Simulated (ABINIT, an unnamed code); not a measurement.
# A GW chain in ABINIT: BP (P6_3mc), part 3 of 3

Wanted: ground state, empty states, screening and self-energy for BP (P6_3mc).

ABINIT 10.8.3.22 (patched build); LDA and many-body steps on it, plane waves. Known limits of the many-body steps: not at the basis limit; coarse k mesh.

So far. Step 3 (Bands along the symmetry lines): The gap is 0.925 eV, as in the run before at this level. Step 4 (Empty states on the mesh, 3×3×2 mesh, 123 bands): On this mesh the gap is 0.925 eV.

**5. Screening, 3×3×2 mesh, 113 bands, screening to 176.9 eV**

The RPA dielectric matrix is built and inverted for each q.

This step: RPA screening on LDA, plane waves, norm-conserving pseudopotentials.

run.abi

```
acell 3*1.0 Angstrom
rprim 
  3.188315636131 0.000000000018 0.000000000000
  -1.594157818081 2.761162336164 0.000000000000
  0.000000000000 0.000000000000 5.290073530000
ntypat 2
znucl 5 15
natom 4
typat 1 1 2 2
xred 
  0.666666666667 0.333333333333 0.500407340000
  0.333333333333 0.666666666667 0.000407340000
  0.666666666667 0.333333333333 0.874592660000
  0.333333333333 0.666666666667 0.374592660000
pp_dirpath "pseudos"
pseudos "B.upf, P.upf"
ecut 34
ngkpt 3 3 2
nshiftk 1
shiftk 0 0 0
kptopt 1
chksymbreak 0
istwfk *1
occopt 1
irdwfk 1
optdriver 3
nband 113
ecuteps 6.5
inclvkb 2
awtr 1
symchi 1
indata_prefix "in"
outdata_prefix "out"
tmpdata_prefix "tmp"
```

On the command line:

```
> abinit run.abi > log
```

Numbers of over 12 decimals in the logs are rounded to 6 here.

The log of the run:

```text
.Version 10.8.3.22 of ABINIT. v10.8.2 released Aug 2026.

 Symmetries : space group P6_3 m c (#186); Bravais hP (primitive hexag.)
[... echo of the input left out ...]
== DATASET  1 ==================================================================
-   mpi_nproc: 1, omp_nthreads: -1 (-1 if OMP is not activated)

--- !DatasetInfo
iteration_state: {dtset: 1, }
dimensions: {natom: 4, nkpt: 6, mband: 113, nsppol: 1, nspinor: 1, nspden: 1, mpw: 2994, }
cutoff_energies: {ecut:  34.0, pawecutdg:  -1.0, }
electrons: {nelect:   1.60000000E+01, charge:   0.00000000E+00, occopt:   1.00000000E+00, tsmear:   1.00000000E-02, }

 SCREENING: Calculation of the susceptibility and dielectric matrices

 Based on a program developped by R.W. Godby, V. Olevano, G. Onida, and L. Reining.
 Incorporated in ABINIT by V. Olevano, G.-M. Rignanese, and M. Torrent.
.Using double precision arithmetic ; gwpc =  8

[... cell and pseudopotentials left out ...]
--------------------------------------------------------------------------------

 ==== K-mesh for the wavefunctions ====
 Number of points in the irreducible wedge :     6
[... list of points left out ...]
 Together with 12 symmetry operations and time-reversal symmetry
 yields    18 points in the full Brillouin Zone.

 ==== Q-mesh for the screening function ====
 Number of points in the irreducible wedge :     6
[... list of points left out ...]
 Together with 12 symmetry operations and time-reversal symmetry
 yields    18 points in the full Brillouin Zone.

 setmesh: FFT mesh size selected  =    20x   20x   40
          total number of points  =        16000

 vcoul_init : cutoff-mode = AUXILIARY_FUNCTION
 q-points for optical limit:   1
     1)      0.000010    0.000020    0.000030

- screening: taking advantage of time-reversal symmetry
- Maximum band index for partially occupied states nbvw = 8
- Remaining bands to be divided among processors   nbcw = 105
- Number of bands treated by each node ~105

 Number of electrons calculated from density =   16.0000; Expected =   16.0000
 average of density, n =  0.050911
 r_s =    1.6738
 omega_plasma =   21.7651 [eV]

 calculating chi0 at frequencies [eV] :
  1    0.000000E+00    0.000000E+00
  2    0.000000E+00    2.176506E+01

--------------------------------------------------------------------------------
  q-point number  1        q = ( 0.000000, 0.000000, 0.000000) [r.l.u.]
--------------------------------------------------------------------------------
[... chi0 elements left out ...]
 For q-point:  0.000010 0.000020 0.000030
  dielectric constant =  12.9360
  dielectric constant without local fields =  14.2875

  Average fulfillment of the sum rule on Im[epsilon] for q-point    1 :     85.11  [%]
[... wings left out ...]
  q-point number  2        q = ( 0.333333, 0.000000, 0.000000) [r.l.u.]
--------------------------------------------------------------------------------
[... chi0 elements left out ...]
  Average fulfillment of the sum rule on Im[epsilon] for q-point    2 :     87.77  [%]

 [... 4 further q-points ...]
```

Numbers from this step:

```
ε∞ with local fields, on this mesh, along the program's q direction : 12.94
the same without local fields                                       : 14.29
plasma frequency                                                    : 21.77 eV
plane waves in the screening matrix                                 : 245
```

Local fields lower ε∞ by 9 %. On a Γ-centred mesh this coarse the value itself is usually too large, while a short band sum pulls it down.

**6. Self-energy, 3×3×2 mesh, 113 bands, screening to 176.9 eV**

The self-energy is evaluated for the states that the input lists, and the levels follow from it, in one-shot runs by the linearised quasiparticle equation.

This step: G0W0 on LDA, plane waves, norm-conserving pseudopotentials.

Changes to run.abi since step 5:

```diff
@@ -25,8 +25,17 @@
 irdwfk 1
-optdriver 3
+optdriver 4
 nband 113
+gwcalctyp 0
+ecutsigx 34
+symsigma 1
+nkptgw 2
+kptgw 
+  0.0000000000 0.0000000000 0.0000000000
+  0.3333333333 0.3333333333 0.0000000000
+bdgw 
+  7 10
+  6 11
 ecuteps 6.5
-inclvkb 2
-awtr 1
-symchi 1
+irdscr 1
+ppmodel 1
 indata_prefix "in"
```

On the command line:

```
> abinit run.abi > log
```

The log of the run:

```text
.Version 10.8.3.22 of ABINIT. v10.8.2 released Aug 2026.

 Symmetries : space group P6_3 m c (#186); Bravais hP (primitive hexag.)
[... echo of the input left out ...]
== DATASET  1 ==================================================================
-   mpi_nproc: 1, omp_nthreads: -1 (-1 if OMP is not activated)

--- !DatasetInfo
iteration_state: {dtset: 1, }
dimensions: {natom: 4, nkpt: 6, mband: 113, nsppol: 1, nspinor: 1, nspden: 1, mpw: 2994, }
cutoff_energies: {ecut:  34.0, pawecutdg:  -1.0, }
electrons: {nelect:   1.60000000E+01, charge:   0.00000000E+00, occopt:   1.00000000E+00, tsmear:   1.00000000E-02, }

 SIGMA: Calculation of the GW corrections

 Based on a program developped by R.W. Godby, V. Olevano, G. Onida, and L. Reining.
 Incorporated in ABINIT by V. Olevano, G.-M. Rignanese, and M. Torrent.
.Using double precision arithmetic ; gwpc =  8

[... cell and pseudopotentials left out ...]
--------------------------------------------------------------------------------

 ==== K-mesh for the wavefunctions ====
 Number of points in the irreducible wedge :     6
[... list of points left out ...]
 Together with 12 symmetry operations and time-reversal symmetry
 yields    18 points in the full Brillouin Zone.

 ==== Q-mesh for screening function ====
 Number of points in the irreducible wedge :     6
[... list of points left out ...]
 Together with 12 symmetry operations and time-reversal symmetry
 yields    18 points in the full Brillouin Zone.

 vcoul_init : cutoff-mode = AUXILIARY_FUNCTION
 q-points for optical limit:   1
     1)      0.000010    0.000020    0.000030
 setmesh: FFT mesh size selected  =    27x   27x   54
          total number of points  =        39366

 Number of electrons calculated from density =   16.0000; Expected =   16.0000
 average of density, n =  0.050911
 r_s =    1.6738
 omega_plasma =   21.7651 [eV]

 === KS Band Gaps ===
  >>>> For spin  1
   Minimum direct gap =   2.7295 [eV], located at k-point      :   0.0000  0.0000  0.0000
   Fundamental gap    =   0.9250 [eV], Top of valence bands at :   0.0000  0.0000  0.0000
                                       Bottom of conduction at :   0.3333  0.3333  0.0000
 SIGMA fundamental parameters:
 PLASMON POLE MODEL  1
 number of plane-waves for SigmaX                 2973
 number of plane-waves for SigmaC and W            245
 number of plane-waves for wavefunctions          2973
 number of bands                                   113
 number of independent spin polarizations            1
 number of spinorial components                      1
 number of k-points in IBZ                           6
 number of q-points in IBZ                           6
 number of symmetry operations                      12
 number of k-points in BZ                           18
 number of q-points in BZ                           18
 number of frequencies for dSigma/dE                 9
 frequency step for dSigma/dE [eV]                0.25
 number of omega for Sigma on real axis              0
 max omega for Sigma on real axis  [eV]           0.00
 zcut for avoiding poles [eV]                     0.10

 EPSILON^-1 parameters (SCR file):
 dimension of the eps^-1 matrix on file            245
 dimension of the eps^-1 matrix used               245
 number of plane-waves for wavefunctions          2973
 number of bands                                   113
 number of q-points in IBZ                           6
 number of frequencies                               2
 number of real frequencies                          1
 number of imag frequencies                          1

 matrix elements of self-energy operator (all in [eV])

 Perturbative Calculation

--- !SelfEnergy_ee
iteration_state: {dtset: 1, }
kpoint     : [   0.000,    0.000,    0.000, ]
spin       : 1
KS_gap     :    2.730
QP_gap     :    3.588
Delta_QP_KS:    0.858
data: !SigmaeeData |
     Band     E0 <VxcDFT>   SigX SigC(E0)      Z dSigC/dE  Sig(E)    E-E0       E
        7   7.603 -13.385 -15.355   1.499   0.793  -0.261 -13.758  -0.373   7.229
        8   7.603 -13.385 -15.355   1.499   0.793  -0.261 -13.758  -0.373   7.229
        9  10.332 -11.841  -6.800  -4.431   0.795  -0.257 -11.356   0.485  10.817
       10  10.332 -11.841  -6.800  -4.431   0.795  -0.257 -11.356   0.485  10.817

--- !SelfEnergy_ee
iteration_state: {dtset: 1, }
kpoint     : [   0.333,    0.333,    0.000, ]
spin       : 1
KS_gap     :    5.738
QP_gap     :    6.695
Delta_QP_KS:    0.956
data: !SigmaeeData |
     Band     E0 <VxcDFT>   SigX SigC(E0)      Z dSigC/dE  Sig(E)    E-E0       E
        6   2.580 -12.132 -15.354   2.645   0.777  -0.288 -12.580  -0.448   2.132
        7   2.580 -12.132 -15.354   2.645   0.777  -0.288 -12.580  -0.448   2.132
        8   2.790 -12.129 -15.324   2.530   0.789  -0.268 -12.653  -0.524   2.265
        9   8.528 -10.277  -5.701  -4.046   0.815  -0.226  -9.845   0.432   8.960
       10  14.875 -12.471  -5.829  -5.812   0.773  -0.294 -11.830   0.641  15.517
       11  14.875 -12.471  -5.829  -5.812   0.773  -0.294 -11.830   0.641  15.517

== END DATASET(S) ==============================================================
================================================================================

 -outvars: echo values of variables after computation  --------
           etotal      0.0000000000E+00
            nband         113
             nkpt           6
          spgroup         186
 [... the other variables as echoed above ...]

 Calculation completed.
```

Numbers from this step:

| Quantity | Value |
| --- | --- |
| G0W0 gap on the points computed | 1.731 eV |
| starting gap on the mesh | 0.9249 eV |
| k of the valence top | 0, 0, 0 |
| k of the conduction bottom | 0.3333, 0.3333, 0 |
| Z at the valence top | 0.793 |
| Z at the conduction bottom | 0.815 |
| least direct G0W0 gap on the computed points | 3.588 eV |

The gap on the mesh goes from 0.92 eV to 1.73 eV, a correction of +0.81 eV.

Limits: finite bands, cutoff and mesh; coarse k mesh. v1 is the top filled band, c1 the lowest empty one. The levels before and after the correction (eV, zero at the valence-band top of each column):

```
           conduction bottom  valence top
Kohn-Sham               0.92         0.00
     G0W0               1.73         0.00
```

```
                           level  energy (eV)
Kohn-Sham                Γ v2-v1        0.000
Kohn-Sham                Γ c1-c2        2.730
Kohn-Sham  (0.333 0.333 0) v3-v2       -5.023
Kohn-Sham     (0.333 0.333 0) v1       -4.813
Kohn-Sham     (0.333 0.333 0) c1        0.925
Kohn-Sham  (0.333 0.333 0) c2-c3        7.272
     G0W0                Γ v2-v1        0.000
     G0W0                Γ c1-c2        3.588
     G0W0  (0.333 0.333 0) v3-v2       -5.097
     G0W0     (0.333 0.333 0) v1       -4.964
     G0W0     (0.333 0.333 0) c1        1.731
     G0W0  (0.333 0.333 0) c2-c3        8.288
```

**8. Summary of results**

| Property | Result |
| --- | --- |
| LDA gap | 0.92 eV, indirect |
| G0W0 gap on the mesh | 1.73 eV |
| GW settings | 3×3×2 mesh, 113 bands, screening to 176.9 eV, Godby-Needs plasmon pole |
| known limits | not at the basis limit; coarse k mesh |

G0W0 moves the gap on the mesh from 0.92 eV to 1.73 eV (+0.81 eV), with Z of 0.79 and 0.81 at the edges. Local fields lower the RPA ε∞ on this mesh from 14.29 to 12.94; a Γ-centred mesh this coarse tends to raise both, most where the direct gap is narrow, while a short band sum lowers them. Only 2 of the mesh's irreducible points were corrected, so a valley elsewhere could overtake. The dearest step here is «empty states on the mesh». Bands and cutoff are finite, so the gap is not at the basis limit. The miss can reach some tenths of an eV and take either sign; the mesh is an error of its own. In the G0W0 run levels were corrected at 2 k points alone, so a gap called «on the mesh» is the least over those, and an edge elsewhere would be missed. The 3×3×2 mesh is coarse for this cell, which bears on the long-range parts of exchange and screening.

[Paths, hosts, dates, memory and timing lines, banners, echoed tables and standing remarks are left out of the program output.]

[Logs are printed without paths, hosts, clocks, repeated set-up lines and the standing remarks that a program may print on its own settings, such as how far it seeks lower states.]

[Runs of the session that timed out or met a known fault of the program may be left out.]

[Hosts, paths, dates, database ids (printed as entryN), source tags and the programs' standing remarks are cut or masked in the printed files.]

[G0W0 gaps are taken among the corrected bands and points alone; a level outside them can change the order at an edge.]

[Where the unnamed code stands beside ABINIT at settings called matched, ABINIT's density can come from a denser mesh and the files from another edition; pairs whose starting gaps differed by over 0.03 eV were left out, so agreement reads better than it is.]
